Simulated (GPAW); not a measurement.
Consider SiC (Moissanite, P6_3mc).

```cif
data_structure
_symmetry_space_group_name_H-M 'P 1'
_symmetry_Int_Tables_number 1
_cell_length_a 3.0760
_cell_length_b 3.0760
_cell_length_c 5.0480
_cell_angle_alpha 90.000
_cell_angle_beta 90.000
_cell_angle_gamma 120.000
_cell_volume 41.36
loop_
_atom_site_label
_atom_site_type_symbol
_atom_site_fract_x
_atom_site_fract_y
_atom_site_fract_z
_atom_site_occupancy
Si1 Si 0.66667 0.33333 0.50000 1
Si2 Si 0.33333 0.66667 0.00000 1
C3 C 0.66667 0.33333 0.88500 1
C4 C 0.33333 0.66667 0.38500 1
```

Absorber: atom 3, with 3 Si at 1.87 Å and 1 Si at 1.94 Å (distorted tetrahedral, site symmetry 3m). Method: GPAW, LDA, full core hole (charged cell), 16-atom cell with 5.9 Å between holes, 5×5×5 k points, dipole transitions, Gaussian full width 0.9 eV up to 4 eV, rising linearly to 3.5 eV at 25 eV.

Q: Predict the near-edge structure at the C K edge.

Main maxima up to 24 eV above the zero (height): 3.3 eV (1.58), 6.7 eV (1.98) and 17.5 eV (0.83). A K edge sees empty p states on the absorber. The total-energy difference plus the lowest empty eigenvalue puts the zero at 287.26 eV. One term is added: -6.67 eV, since the hole is spin-paired here and a spin-polarised one costs that much less in the free atom (computed apart). The photon energy is then 280.59 eV. The functional and the charged cell's background leave an error in such absolute values: in the free atom LDA prices this hole 2.9 eV below PBE (computed apart), and PBE is itself good to a few eV.

The C K spectrum (energy from the lowest empty level; intensity scaled to a mean of 1 over the first 20 eV; polarised curves are means over the symmetry-equivalent atoms):

```tsv
E (eV)	isotropic	ε ⊥ c	ε ∥ c
-2.0	0.00	0.00	0.00
-1.5	0.00	0.00	0.00
-1.0	0.00	0.00	0.00
-0.5	0.01	0.01	0.01
0.0	0.10	0.10	0.11
0.5	0.39	0.40	0.37
1.0	0.79	0.80	0.77
1.5	1.00	0.99	1.00
2.0	1.00	0.93	1.14
2.5	1.08	1.04	1.15
3.0	1.47	1.52	1.38
3.5	1.56	1.47	1.75
4.0	1.58	1.35	2.04
4.5	1.79	1.67	2.02
5.0	1.90	1.98	1.75
5.5	1.91	2.06	1.63
6.0	1.90	1.94	1.83
6.5	1.97	1.86	2.17
7.0	1.96	1.81	2.26
7.5	1.83	1.78	1.92
8.0	1.61	1.72	1.41
8.5	1.30	1.46	0.99
9.0	0.99	1.12	0.73
9.5	0.81	0.90	0.61
10.0	0.73	0.79	0.60
10.5	0.68	0.70	0.64
11.0	0.61	0.59	0.64
11.5	0.52	0.49	0.57
12.0	0.46	0.43	0.51
12.5	0.45	0.42	0.49
13.0	0.46	0.44	0.51
13.5	0.46	0.43	0.54
14.0	0.46	0.40	0.57
14.5	0.46	0.38	0.61
15.0	0.50	0.42	0.65
15.5	0.58	0.52	0.69
16.0	0.68	0.64	0.74
16.5	0.76	0.76	0.76
17.0	0.81	0.84	0.76
17.5	0.83	0.88	0.73
18.0	0.82	0.89	0.69
18.5	0.80	0.87	0.66
19.0	0.78	0.84	0.65
19.5	0.77	0.82	0.66
20.0	0.76	0.80	0.67
20.5	0.76	0.79	0.68
21.0	0.75	0.79	0.69
21.5	0.75	0.78	0.69
22.0	0.73	0.76	0.67
22.5	0.70	0.73	0.65
23.0	0.66	0.68	0.62
23.5	0.62	0.63	0.59
24.0	0.58	0.58	0.58
24.5	0.55	0.53	0.58
25.0	0.54	0.51	0.60
25.5	0.54	0.50	0.62
26.0	0.56	0.51	0.65
```

The holes are only 5.9 Å apart, so the shape is probably not converged with cell size; no larger cell was run here. The mesh is coarse (0.27 Å⁻¹ between points), so small maxima may be mesh ripples. Lifetime broadening is put in by hand, and intensities beyond about 20 eV depend on it and on the partial waves; weight that the partial waves miss at high energy is lost. The structure is a published determination, not relaxed.

What the underlying runs cost (GPAW, LDA, SiC, cutoff 430 eV), all on 4 MPI ranks of Arm Neoverse V1, shared host:

| run | atoms | k-mesh | spectrum's k-mesh | empty bands | core hole | wall time |
| --- | --- | --- | --- | --- | --- | --- |
| SCF | 4 | 9×9×5 | – | – | – | 6.1 s |
| core-level spectrum | 16 | 4×4×4 | 5×5×5 | 101 | FCH | 3.2 min |

[Banner, clock and machine lines of the logs are left out without a mark of their own.]

[Logs are printed without paths, hosts, clocks, repeated set-up lines and the standing remarks that a program may print on its own settings, such as how far it seeks lower states.]

[Hosts, paths, dates, database ids (printed as entryN), source tags and the programs' standing remarks are cut or masked in the printed files.]

[Lists of maxima count a maximum above −3 eV only where it reaches 4 % of the highest in the window and stands out from its surroundings by 2 % of it (1.5 % where it reaches 55 %); shoulders and weaker maxima are passed over, and of the rest the first, up to two pre-edge ones and the few strongest are named.]
